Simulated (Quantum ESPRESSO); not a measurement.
# Monolayer GeS, strain +3 %: surface electronic structure, part 4 of 6

Aim: the bands that angle-resolved photoemission would see on monolayer GeS, strain +3 %, and the vacuum level.

Quantum ESPRESSO 7.5; DFT, PBEsol, plane waves, ultrasoft GBRV pseudopotentials, scalar-relativistic.

So far, gap on the k-mesh (eV): step 3 (relaxing the atoms) 1.83; step 4 (self-consistent run) 1.78.

### Step 6. Projected DOS and spectra

projwfc.x splits the states by atom and shell, which the spectra need, since each shell has its own cross section.

Contents of projwfc.in:

```
&projwfc
  prefix = 'pes'
  outdir = './tmp'
  filpdos = 'pes'
  ngauss = 0
  degauss = 0.00882
  DeltaE = 0.05
  Emin = -30.36
  Emax = 11.64
/
```

Command:

```sh
$ OMP_NUM_THREADS=1 mpirun -n 4 projwfc.x -in projwfc.in > projwfc.out
```

The program printed:

```text
[banner, memory and clock lines left out]
Program PROJWFC v.7.5 starts

          URL

     ./tmp/pes.save/

     IMPORTANT: XC functional enforced from input :
     Exchange-correlation= PBESOL
                           (   1   4  10   8   0   0   0)
     Any further DFT definition will be discarded
     Please, verify this is what you really want

     negative rho (up, down):  6.536E-05 0.000E+00

     Gaussian broadening (read from input): ngauss,degauss=   0    0.008820

     Calling projwave ....
     one sub-group per band group will be used

     linear algebra parallelized on   4 procs

  Problem Sizes
  natomwfc =           26
  nx       =           13
  nbnd     =           28
  nkstot   =           20
  npwx     =         2162
  nkb      =           72

     Atomic states used for projection
     (read from pseudopotential files):

     state #   1: atom   1 (Ge ), wfc  1 (l=2 m= 1)
     state #   2: atom   1 (Ge ), wfc  1 (l=2 m= 2)
     state #   3: atom   1 (Ge ), wfc  1 (l=2 m= 3)
     state #   4: atom   1 (Ge ), wfc  1 (l=2 m= 4)
     state #   5: atom   1 (Ge ), wfc  1 (l=2 m= 5)
     state #   6: atom   1 (Ge ), wfc  2 (l=0 m= 1)
     state #   7: atom   1 (Ge ), wfc  3 (l=1 m= 1)
     state #   8: atom   1 (Ge ), wfc  3 (l=1 m= 2)
     state #   9: atom   1 (Ge ), wfc  3 (l=1 m= 3)
     state #  10: atom   2 (S  ), wfc  1 (l=0 m= 1)
     state #  11: atom   2 (S  ), wfc  2 (l=1 m= 1)
     state #  12: atom   2 (S  ), wfc  2 (l=1 m= 2)
     state #  13: atom   2 (S  ), wfc  2 (l=1 m= 3)
     state #  14: atom   3 (S  ), wfc  1 (l=0 m= 1)
     state #  15: atom   3 (S  ), wfc  2 (l=1 m= 1)
     state #  16: atom   3 (S  ), wfc  2 (l=1 m= 2)
     state #  17: atom   3 (S  ), wfc  2 (l=1 m= 3)
     state #  18: atom   4 (Ge ), wfc  1 (l=2 m= 1)
     state #  19: atom   4 (Ge ), wfc  1 (l=2 m= 2)
     state #  20: atom   4 (Ge ), wfc  1 (l=2 m= 3)
     state #  21: atom   4 (Ge ), wfc  1 (l=2 m= 4)
     state #  22: atom   4 (Ge ), wfc  1 (l=2 m= 5)
     state #  23: atom   4 (Ge ), wfc  2 (l=0 m= 1)
     state #  24: atom   4 (Ge ), wfc  3 (l=1 m= 1)
     state #  25: atom   4 (Ge ), wfc  3 (l=1 m= 2)
     state #  26: atom   4 (Ge ), wfc  3 (l=1 m= 3)

 k =   0.0000000000  0.0000000000  0.0000000000
==== e(   1) =   -25.82249 eV ====
     psi = 0.306*[#   4]+0.306*[#  21]+0.100*[#   1]+0.100*[#  18]+0.093*[#   3]
          +0.093*[#  20]
    |psi|^2 = 1.000
==== e(   2) =   -25.81973 eV ====
     psi = 0.467*[#   5]+0.467*[#  22]+0.033*[#   2]+0.033*[#  19]
    |psi|^2 = 1.000
==== e(   3) =   -25.81578 eV ====
     psi = 0.460*[#   5]+0.460*[#  22]+0.040*[#   2]+0.040*[#  19]
    |psi|^2 = 1.000
==== e(   4) =   -25.81575 eV ====
     psi = 0.379*[#   4]+0.379*[#  21]+0.062*[#   3]+0.062*[#  20]+0.058*[#   1]
          +0.058*[#  18]
    |psi|^2 = 1.000
==== e(   5) =   -25.79155 eV ====
     psi = 0.271*[#   1]+0.271*[#  18]+0.178*[#   4]+0.178*[#  21]+0.050*[#   3]
          +0.050*[#  20]
    |psi|^2 = 1.000
==== e(   6) =   -25.78149 eV ====
     psi = 0.325*[#   1]+0.325*[#  18]+0.108*[#   4]+0.108*[#  21]+0.067*[#   3]
          +0.067*[#  20]
    |psi|^2 = 1.000
==== e(   7) =   -25.77202 eV ====
     psi = 0.460*[#   2]+0.460*[#  19]+0.040*[#   5]+0.040*[#  22]
    |psi|^2 = 1.000
==== e(   8) =   -25.76675 eV ====
     psi = 0.467*[#   2]+0.467*[#  19]+0.033*[#   5]+0.033*[#  22]
    |psi|^2 = 1.000
==== e(   9) =   -25.76240 eV ====
     psi = 0.356*[#   3]+0.356*[#  20]+0.128*[#   1]+0.128*[#  18]+0.016*[#   4]
          +0.016*[#  21]
    |psi|^2 = 1.000
==== e(  10) =   -25.75676 eV ====
     psi = 0.371*[#   3]+0.371*[#  20]+0.117*[#   1]+0.117*[#  18]+0.013*[#   4]
          +0.013*[#  21]
    |psi|^2 = 1.000
==== e(  11) =   -15.68496 eV ====
     psi = 0.315*[#  10]+0.315*[#  14]+0.135*[#   6]+0.135*[#  23]+0.038*[#   7]
          +0.038*[#  24]+0.007*[#  11]+0.007*[#  15]+0.004*[#   9]+0.004*[#  26]
          +0.001*[#  13]+0.001*[#  17]
    |psi|^2 = 0.999
==== e(  12) =   -13.86752 eV ====
     psi = 0.414*[#  10]+0.414*[#  14]+0.030*[#   6]+0.030*[#  23]+0.025*[#   7]
          +0.025*[#  24]+0.024*[#   9]+0.024*[#  26]+0.002*[#  11]+0.002*[#  15]
          +0.002*[#  13]+0.002*[#  17]
    |psi|^2 = 0.998
==== e(  13) =    -9.35994 eV ====
     psi = 0.334*[#   6]+0.334*[#  23]+0.071*[#  11]+0.071*[#  15]+0.059*[#  13]
          +0.059*[#  17]+0.033*[#  10]+0.033*[#  14]+0.001*[#   7]+0.001*[#  24]

    |psi|^2 = 0.996
==== e(  14) =    -6.56288 eV ====
     psi = 0.215*[#   6]+0.215*[#  23]+0.139*[#  10]+0.139*[#  14]+0.117*[#  11]
          +0.117*[#  15]+0.013*[#   9]+0.013*[#  26]+0.010*[#  13]+0.010*[#  17]
          +0.005*[#   7]+0.005*[#  24]
    |psi|^2 = 0.997
==== e(  15) =    -5.79054 eV ====
     psi = 0.175*[#  11]+0.175*[#  15]+0.136*[#   7]+0.136*[#  24]+0.097*[#   6]
          +0.097*[#  23]+0.069*[#  13]+0.069*[#  17]+0.015*[#   9]+0.015*[#  26]
          +0.002*[#  10]+0.002*[#  14]
    |psi|^2 = 0.987
==== e(  16) =    -5.08916 eV ====
     psi = 0.277*[#  13]+0.277*[#  17]+0.115*[#   9]+0.115*[#  26]+0.064*[#  11]
          +0.064*[#  15]+0.026*[#   7]+0.026*[#  24]+0.012*[#   6]+0.012*[#  23]

    |psi|^2 = 0.990
[...]
psi = 0.360*[#  12]+0.360*[#  16]+0.136*[#   8]+0.136*[#  25]
[...]
psi = 0.413*[#  12]+0.413*[#  16]+0.082*[#   8]+0.082*[#  25]
[...]
psi = 0.336*[#  13]+0.336*[#  17]+0.069*[#   9]+0.069*[#  26]+0.042*[#   6]
          +0.042*[#  23]+0.026*[#  11]+0.026*[#  15]+0.022*[#   7]+0.022*[#  24]

[...]
psi = 0.323*[#  11]+0.323*[#  15]+0.078*[#   6]+0.078*[#  23]+0.075*[#   7]
          +0.075*[#  24]+0.011*[#   9]+0.011*[#  26]+0.005*[#  10]+0.005*[#  14]
          +0.005*[#  13]+0.005*[#  17]
[...]
psi = 0.345*[#   7]+0.345*[#  24]+0.041*[#   9]+0.041*[#  26]+0.033*[#  11]
          +0.033*[#  15]+0.029*[#  10]+0.029*[#  14]+0.017*[#   6]+0.017*[#  23]
          +0.009*[#  13]+0.009*[#  17]
[...]
psi = 0.204*[#   9]+0.204*[#  26]+0.094*[#  13]+0.094*[#  17]+0.016*[#   6]
          +0.016*[#  23]+0.011*[#   7]+0.011*[#  24]+0.009*[#  10]+0.009*[#  14]

[...]
+0.020*[#  14]+0.014*[#   7]+0.014*[#  24]+0.007*[#   6]+0.007*[#  23]

[...]
psi = 0.396*[#   8]+0.396*[#  25]+0.083*[#  12]+0.083*[#  16]
[...]
+0.012*[#  26]+0.004*[#  10]+0.004*[#  14]
[...]
psi = 0.002*[#   9]+0.002*[#  26]+0.001*[#   7]+0.001*[#  24]
[...]
+0.008*[#  14]+0.006*[#   9]+0.006*[#  26]
[...]
psi = 0.352*[#   8]+0.352*[#  25]+0.137*[#  12]+0.137*[#  16]
[...]
psi = 0.467*[#   5]+0.467*[#  22]+0.032*[#   2]+0.032*[#  19]
[...]
psi = 0.460*[#   2]+0.460*[#  19]+0.039*[#   5]+0.039*[#  22]
[...]
psi = 0.468*[#   2]+0.468*[#  19]+0.031*[#   5]+0.031*[#  22]
[...]
+0.003*[#   9]+0.003*[#  12]+0.003*[#  16]+0.003*[#  26]
[...]
+0.002*[#  13]+0.002*[#  17]+0.002*[#  11]+0.002*[#  15]
[...]
+0.008*[#  12]+0.008*[#  16]+0.002*[#   8]+0.002*[#  25]
[...]
+0.011*[#   7]+0.011*[#  24]+0.010*[#   6]+0.010*[#  23]
[...]
+0.015*[#   8]+0.015*[#  25]+0.015*[#  11]+0.015*[#  15]
[...]
+0.006*[#  10]+0.006*[#  14]+0.005*[#   8]+0.005*[#  25]
[...]
+0.007*[#  11]+0.007*[#  15]+0.002*[#  12]+0.002*[#  16]
[...]
psi = 0.002*[#   9]+0.002*[#  26]+0.001*[#   7]+0.001*[#  24]
[...]
+0.003*[#   6]+0.003*[#  23]+0.001*[#   7]+0.001*[#  24]
[...]
k =   0.1250000000  0.1413507475  0.0000000000
[...]
+0.004*[#  21]+0.001*[#   1]+0.001*[#  18]
[...]
+0.059*[#  18]+0.004*[#   5]+0.004*[#  22]
[...]
+0.068*[#  20]+0.002*[#   2]+0.002*[#  19]
[...]
+0.017*[#  21]+0.001*[#   2]+0.001*[#  19]
[...]
+0.014*[#  21]+0.001*[#   2]+0.001*[#  19]
[...]
+0.003*[#  13]+0.003*[#  17]+0.001*[#  11]+0.001*[#  15]
[...]
+0.005*[#   7]+0.005*[#  24]+0.001*[#   9]+0.001*[#  26]
[...]
+0.012*[#   7]+0.012*[#  24]+0.007*[#  13]+0.007*[#  17]
[...]
+0.016*[#  10]+0.016*[#  14]+0.008*[#   7]+0.008*[#  24]
[...]
+0.003*[#  13]+0.003*[#  17]+0.003*[#   6]+0.003*[#  23]
[...]
+0.004*[#  23]+0.004*[#  25]+0.003*[#  13]+0.003*[#  17]
[...]
k =   0.1250000000  0.2827014950  0.0000000000
[...]
+0.058*[#  20]+0.004*[#   2]+0.004*[#  19]
[...]
+0.067*[#  20]+0.004*[#   2]+0.004*[#  19]
[...]
+0.006*[#  18]+0.001*[#   3]+0.001*[#  20]
[...]
+0.015*[#  21]+0.004*[#   2]+0.004*[#  19]
[...]
+0.014*[#  21]+0.004*[#   2]+0.004*[#  19]
[...]
+0.006*[#  17]+0.006*[#  25]+0.002*[#  11]+0.002*[#  15]
[...]
+0.013*[#   7]+0.013*[#  24]+0.008*[#   6]+0.008*[#  23]
[...]
psi = 0.006*[#  11]+0.006*[#  15]+0.006*[#   7]+0.006*[#  24]
[...]
+0.004*[#  26]+0.002*[#   6]+0.002*[#  23]
[...]
k =   0.1250000000 -0.4240522426  0.0000000000
[...]
k =   0.2500000000  0.0000000000  0.0000000000
[...]
k =   0.2500000000  0.1413507475  0.0000000000
[...]
k =   0.2500000000  0.2827014950  0.0000000000
[...]
psi = 0.003*[#   7]+0.003*[#  11]+0.003*[#  15]+0.003*[#  24]
[...]
k =   0.2500000000 -0.4240522426  0.0000000000
[...]
k =   0.3750000000  0.0000000000  0.0000000000
[...]
+0.010*[#  13]+0.010*[#  17]
[...]
+0.009*[#  11]+0.009*[#  15]
[...]
psi = 0.002*[#  11]+0.002*[#  15]+0.001*[#   7]+0.001*[#  24]
[...]
+0.001*[#   9]+0.001*[#  26]
[...]
k =   0.3750000000  0.1413507475  0.0000000000
[...]
psi = 0.002*[#   7]+0.002*[#  24]+0.002*[#  11]+0.002*[#  15]
[...]
k =   0.3750000000  0.2827014950  0.0000000000
[...]
+0.024*[#  21]+0.010*[#   2]+0.010*[#  19]
[...]
+0.008*[#   6]+0.008*[#  23]
[...]
+0.002*[#  16]+0.001*[#  10]+0.001*[#  14]
[...]
k =   0.3750000000 -0.4240522426  0.0000000000
[...]
+0.060*[#  20]+0.035*[#   2]+0.035*[#  19]
[...]
+0.060*[#  20]+0.035*[#   2]+0.035*[#  19]
[...]
+0.024*[#  21]+0.013*[#   2]+0.013*[#  19]
[...]
+0.024*[#  21]+0.013*[#   2]+0.013*[#  19]
[...]
+0.002*[#  23]
[...]
+0.002*[#  23]
[...]
k =  -0.5000000000  0.0000000000  0.0000000000
[...]
+0.006*[#  18]+0.003*[#   3]+0.003*[#  20]
[...]
+0.006*[#  18]+0.003*[#   3]+0.003*[#  20]
[...]
+0.028*[#  21]
[...]
+0.028*[#  21]
[...]
+0.003*[#  11]+0.003*[#  15]
[...]
+0.003*[#  11]+0.003*[#  15]
[...]
+0.006*[#  13]+0.006*[#  17]+0.003*[#   8]+0.003*[#  25]
[...]
+0.006*[#  13]+0.006*[#  17]+0.003*[#   8]+0.003*[#  25]
[...]
+0.021*[#   9]+0.021*[#  26]+0.005*[#  10]+0.005*[#  14]
[...]
+0.021*[#   9]+0.021*[#  26]+0.005*[#  10]+0.005*[#  14]
[...]
+0.007*[#   8]+0.007*[#  25]+0.004*[#   7]+0.004*[#  24]
[...]
+0.007*[#   8]+0.007*[#  25]+0.004*[#   7]+0.004*[#  24]
[...]
+0.005*[#  17]
[...]
+0.005*[#  17]
[...]
+0.013*[#   6]+0.013*[#  23]+0.002*[#  11]+0.002*[#  15]
[...]
+0.013*[#   6]+0.013*[#  23]+0.002*[#  11]+0.002*[#  15]
[...]
+0.009*[#   8]+0.009*[#  25]
[...]
psi = 0.287*[#   9]+0.287*[#  26]+0.077*[#  12]+0.077*[#  16]+0.035*[#  13]
[...]
+0.009*[#   8]+0.009*[#  25]
    |psi|^2 = 0.882
==== e(  25) =     2.36276 eV ====
     psi = 0.251*[#   7]+0.251*[#  24]+0.109*[#  11]+0.109*[#  15]+0.040*[#   9]
[...]
+0.009*[#   6]+0.009*[#  23]+0.006*[#  10]+0.006*[#  14]+0.002*[#  12]
          +0.002*[#  16]
    |psi|^2 = 0.905
==== e(  26) =     2.36276 eV ====
     psi = 0.251*[#   7]+0.251*[#  24]+0.109*[#  11]+0.109*[#  15]+0.040*[#   9]
          +0.040*[#  26]+0.020*[#   8]+0.020*[#  25]+0.016*[#  13]+0.016*[#  17]
          +0.009*[#   6]+0.009*[#  23]+0.006*[#  10]+0.006*[#  14]+0.002*[#  12]
          +0.002*[#  16]
    |psi|^2 = 0.905
==== e(  27) =     5.23862 eV ====
     psi = 0.007*[#   8]+0.007*[#  25]+0.002*[#   7]+0.002*[#  24]+0.002*[#   6]
          +0.002*[#  11]+0.002*[#  15]+0.002*[#  23]+0.001*[#   9]+0.001*[#  26]

    |psi|^2 = 0.032
==== e(  28) =     5.23870 eV ====
     psi = 0.007*[#   8]+0.007*[#  25]+0.002*[#   7]+0.002*[#  24]+0.002*[#   6]
          +0.002*[#  11]+0.002*[#  15]+0.002*[#  23]+0.001*[#   9]+0.001*[#  26]

    |psi|^2 = 0.032

 k =  -0.5000000000  0.1413507475  0.0000000000
==== e(   1) =   -25.82574 eV ====
     psi = 0.456*[#   5]+0.456*[#  22]+0.024*[#   2]+0.024*[#  19]+0.009*[#   3]
          +0.009*[#  20]+0.007*[#   1]+0.007*[#  18]+0.004*[#   4]+0.004*[#  21]

    |psi|^2 = 1.000
==== e(   2) =   -25.82574 eV ====
     psi = 0.456*[#   5]+0.456*[#  22]+0.024*[#   2]+0.024*[#  19]+0.009*[#   3]
          +0.009*[#  20]+0.007*[#   1]+0.007*[#  18]+0.004*[#   4]+0.004*[#  21]

    |psi|^2 = 1.000
==== e(   3) =   -25.80839 eV ====
     psi = 0.328*[#   4]+0.328*[#  21]+0.100*[#   3]+0.100*[#  20]+0.053*[#   1]
          +0.053*[#  18]+0.011*[#   5]+0.011*[#  22]+0.008*[#   2]+0.008*[#  19]

    |psi|^2 = 1.000
==== e(   4) =   -25.80839 eV ====
     psi = 0.328*[#
```

Run time: 1.1 s. Hardware: 4 MPI ranks of Arm Neoverse V2, shared host; 4.2 s of CPU time.

Numbers from this step:

```yaml
gap_from_the_dos_mesh: 1.781 eV
share_of_occupied_states_in_no_projected_shell: 0.0037 of the occupied states in the window
```

The DOS has structure finer than the step of the table below, so its rows give means over 1 eV, whole bins alone (the curve runs from -24.4 to 5.15 eV). Peaks (eV: height): total -24.0: 82.7; S 3p -3.6: 3.49, -3.0: 2.48, -2.4: 3.8, -1.0: 2.27; Ge 4p 2.2: 1.93, 2.7: 4.06, 3.9: 3.13, 4.9: 2.48; Ge 4s -7.8: 3.13, -0.9: 0.92; S 3s -13.4: 1.19, -12.9: 1.46, -12.1: 3.33, 2.7: 0.49.

The DOS by E, zero at the valence-band maximum; means over each step; values in states/eV/cell:

```csv
E (eV),total,S 3p,Ge 4p,Ge 4s,S 3s,Ge 3d
-15,0,0,0,0,0,0
-14,0.527,0.0133,0.0679,0.117,0.327,1.5e-4
-13,1.62,0.0410,0.261,0.207,1.11,0.00167
-12,1.85,0.0172,0.257,0.0878,1.48,0.00327
-11,0,0,0,0,0,0
-10,0,0,0,0,0,0
-9,0,2.8e-5,0,5.2e-5,0,0
-8,2.14,0.663,0.0648,1.30,0.103,4.1e-4
-7,1.21,0.375,0.0516,0.618,0.164,4.0e-4
-6,0.499,0.144,0.0189,0.231,0.103,1.4e-4
-5,0.323,0.141,0.0678,0.0729,0.0396,8.8e-5
-4,2.57,1.58,0.799,0.133,0.0364,0.00129
-3,2.67,1.78,0.726,0.0976,0.0423,0.00136
-2,2.58,1.99,0.481,0.0483,0.0351,0.00135
-1,2.98,1.54,0.809,0.574,0.0226,4.2e-4
0,1.01,0.578,0.228,0.183,0.0107,2.2e-4
1,3.9e-4,4.7e-5,2.8e-4,0,4.5e-5,0
2,1.47,0.207,1.01,0.0394,0.129,1.3e-4
3,3.49,0.675,2.22,0.0997,0.184,2.9e-4
4,3.58,0.855,2.22,0.0593,0.0897,2.7e-4
```

Sums over each group's atoms; a table of it gives point samples, which can step over narrow peaks. DOS of the group against E, zero at the valence-band maximum; 7 of 10 lines; values in states/eV:

```csv
E (eV),layer 1: S 3p,layer 2: S 3p,layer 1: Ge 4p,layer 2: Ge 4p,layer 1: Ge 4s,layer 2: Ge 4s,layer 1: S 3s
-24,0.00797,0.00797,0.00122,0.00122,8.6e-5,8.6e-5,0.00605
-23,0,0,0,0,0,0,0
-22,0,0,0,0,0,0,0
-21,0,0,0,0,0,0,0
-20,0,0,0,0,0,0,0
-19,0,0,0,0,0,0,0
-18,0,0,0,0,0,0,0
-17,0,0,0,0,0,0,0
-16,0,0,0,0,0,0,0
-15,0,0,0,0,0,0,0
-14,0.00408,0.00408,0.0210,0.0210,0.0516,0.0516,0.128
-13,0.0294,0.0294,0.174,0.174,0.134,0.134,0.680
-12,0.00414,0.00414,0.114,0.114,0.0194,0.0194,0.663
-11,0,0,0,0,0,0,0
-10,0,0,0,0,0,0,0
-9,0,0,0,0,0,0,0
-8,0.385,0.385,0.0248,0.0248,0.782,0.782,0.0372
-7,0.154,0.154,0.0113,0.0113,0.248,0.248,0.0732
-6,0.0519,0.0519,0.00300,0.00300,0.0886,0.0886,0.0390
-5,0.0176,0.0176,0.00183,0.00183,0.0325,0.0325,0.0191
-4,0.622,0.622,0.338,0.338,0.0645,0.0645,0.0134
-3,1.00,1.00,0.423,0.423,0.0680,0.0680,0.0291
-2,1.09,1.09,0.206,0.206,0.0109,0.0109,0.0193
-1,1.12,1.12,0.613,0.613,0.441,0.441,0.0138
0,0.155,0.155,0.0396,0.0396,0.0395,0.0395,0.00237
1,0,0,0,0,0,0,0
2,0.0906,0.0906,0.431,0.431,0.0167,0.0167,0.0651
3,0.252,0.252,0.676,0.676,0.0394,0.0394,0.0249
4,0.453,0.453,1.14,1.14,0.0365,0.0365,0.0569
5,0.451,0.451,0.926,0.926,0.0315,0.0315,0.0378
```

Simulated valence spectra by photon energy, shown to 13 eV, since a deeper line would dwarf them at some energies; the 100 % can be that line's tail at the edge; this run's widths, added to any smearing of the DOS itself: Gaussian 0.45 eV, Lorentzian 0.05 eV plus 0.05 an eV of depth. Intensity against binding energy, zero at the valence-band maximum; values in % of the maximum within 13 eV:

```csv
binding energy (eV),21.2 eV,40.8 eV,1253.6 eV,1486.7 eV,5950 eV
-1.0,1.02,1.44,2.11,1.89,0.978
-0.5,2.18,2.68,3.23,2.97,1.80
0.0,20.0,21.8,20.2,19.2,14.8
0.5,74.6,79.8,76.0,73.5,60.7
1.0,82.0,86.8,83.8,81.1,67.6
1.5,39.4,40.6,33.8,31.8,21.1
2.0,79.4,79.7,55.0,50.3,22.9
2.5,92.4,92.3,67.5,62.4,31.8
3.0,76.8,76.1,59.1,55.1,30.2
3.5,92.9,91.1,71.6,66.9,37.2
4.0,61.5,60.9,50.4,47.4,28.2
4.5,32.8,33.5,29.7,28.0,17.8
5.0,9.30,13.2,15.7,15.2,13.2
5.5,6.73,13.5,18.7,18.5,18.9
6.0,7.22,16.1,23.1,23.1,24.9
6.5,9.41,20.7,30.0,30.1,33.6
7.0,14.0,30.3,44.4,44.8,52.1
7.5,22.9,47.3,70.6,71.8,87.7
8.0,21.0,43.1,65.7,66.9,83.2
8.5,6.34,13.9,22.1,22.2,25.5
9.0,2.05,5.74,10.0,9.68,9.08
9.5,1.08,4.32,8.04,7.59,6.01
10.0,0.707,4.36,8.21,7.70,5.62
10.5,0.512,5.40,9.84,9.30,6.78
11.0,0.394,8.40,14.3,13.7,10.6
11.5,-,18.8,29.1,28.6,24.1
12.0,-,51.3,75.4,75.2,66.8
12.5,-,66.6,97.9,97.9,88.4
```

(Continued in part 5 of 6.)

[Logs are printed without paths, hosts, clocks, repeated set-up lines and the standing remarks that a program may print on its own settings, such as how far it seeks lower states.]

[Hosts, paths, dates, database ids (printed as entryN), source tags and the programs' standing remarks are cut or masked in the printed files.]

[Maps of the electrostatic potential energy from the unnamed code leave out the sawtooth potential of an applied field or a dipole correction, so their vacuum need not be flat; work functions include it.]
